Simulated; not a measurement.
# NbC (Niobocarbide, Fm-3m): stress along the axis against strain, fitted and tested on a withheld row

System: NbC (Niobocarbide, Fm-3m), 1 C and 1 Nb in the cell. From the study “NbC (Niobocarbide, Fm-3m) under uniaxial strain along [001]”.

Method: DFT LDA, scalar-relativistic, plane waves, PAW; PAW set soft_1. Settings shared by all rows: cutoff 420 eV. The runs are without spin polarisation, although the cell has an odd electron count. The PAW files were made for PBE; the program adapts parts of them to the functional of the run, but their partial waves stay those of PBE, an approximation that was not tested in this session. Only the zone centre was solved, so an instability at another wavevector cannot show here.

Stress is positive in compression; energies are extrapolated to zero smearing, and E0 is that at rest; the edges not held and the atoms are relaxed in each cell; all runs use 16×16×16 k points and Methfessel-Paxton smearing of 0.2 eV.

The table, with one value held back:

```csv
strain (%),stress along the axis (GPa)
-4,34.86
-3,25.00
-2,15.85
-1,?
0,0.01
1,-6.80
2,-12.94
3,-18.33
4,-22.97
```

What stress along the axis should the row at strain = -1 % hold? Fit a suitable law to the other rows.

**Law.** Hooke's law makes the stress proportional to the strain at first, and higher-order elasticity bends the line, so a cubic is fitted; stress is positive in compression. In symbols, σ = c0 + c1 x + c2 x² + c3 x³, x in %, with stress along the axis in GPa.

**Fit.** Least squares on 8 rows gives c0 = -0.0045837, c1 = -7.1933, c2 = 0.37139 and c3 = -0.0023385.

```csv
strain (%),computed,fit,computed − fit
-4,34.86,34.861,-0.001
-3,25.00,24.981,0.019
-2,15.85,15.886,-0.036
0,0.01,-0.005,0.015
1,-6.80,-6.829,0.029
2,-12.94,-12.924,-0.016
3,-18.33,-18.305,-0.025
4,-22.97,-22.985,0.015
```

The slope at zero strain gives a Young’s modulus of −100 c1 = 719 GPa along [001].

**Prediction.** At strain = -1 % the law predicts 7.562 GPa. The computed value is 7.51 GPa, 0.052 below the prediction (0.7 % of it). The row lies between fitted rows, so this is an interpolation. The miss is 2.4 times the rms residual of the fit, 0.022.

Wall times in the study that this comes from, which may hold more runs than are used here (LDA, NbC, 2 atoms, cutoff 420 eV), all on 4 threads of Arm Neoverse V1, shared host:

| run | k-mesh | runs | wall time |
| --- | --- | --- | --- |
| cell relaxation | 8×8×8 | 1 | 1.3 s |
| cell relaxation | 16×16×16 | 10 | 2.9 to 7.6 s each |
| DFPT phonons | 16×16×16 | 9 | 9 to 23 s each |

[Logs are printed without paths, hosts, clocks, repeated set-up lines and the standing remarks that a program may print on its own settings, such as how far it seeks lower states.]

[Hosts, paths, dates, database ids (printed as entryN), source tags and the programs' standing remarks are cut or masked in the printed files.]
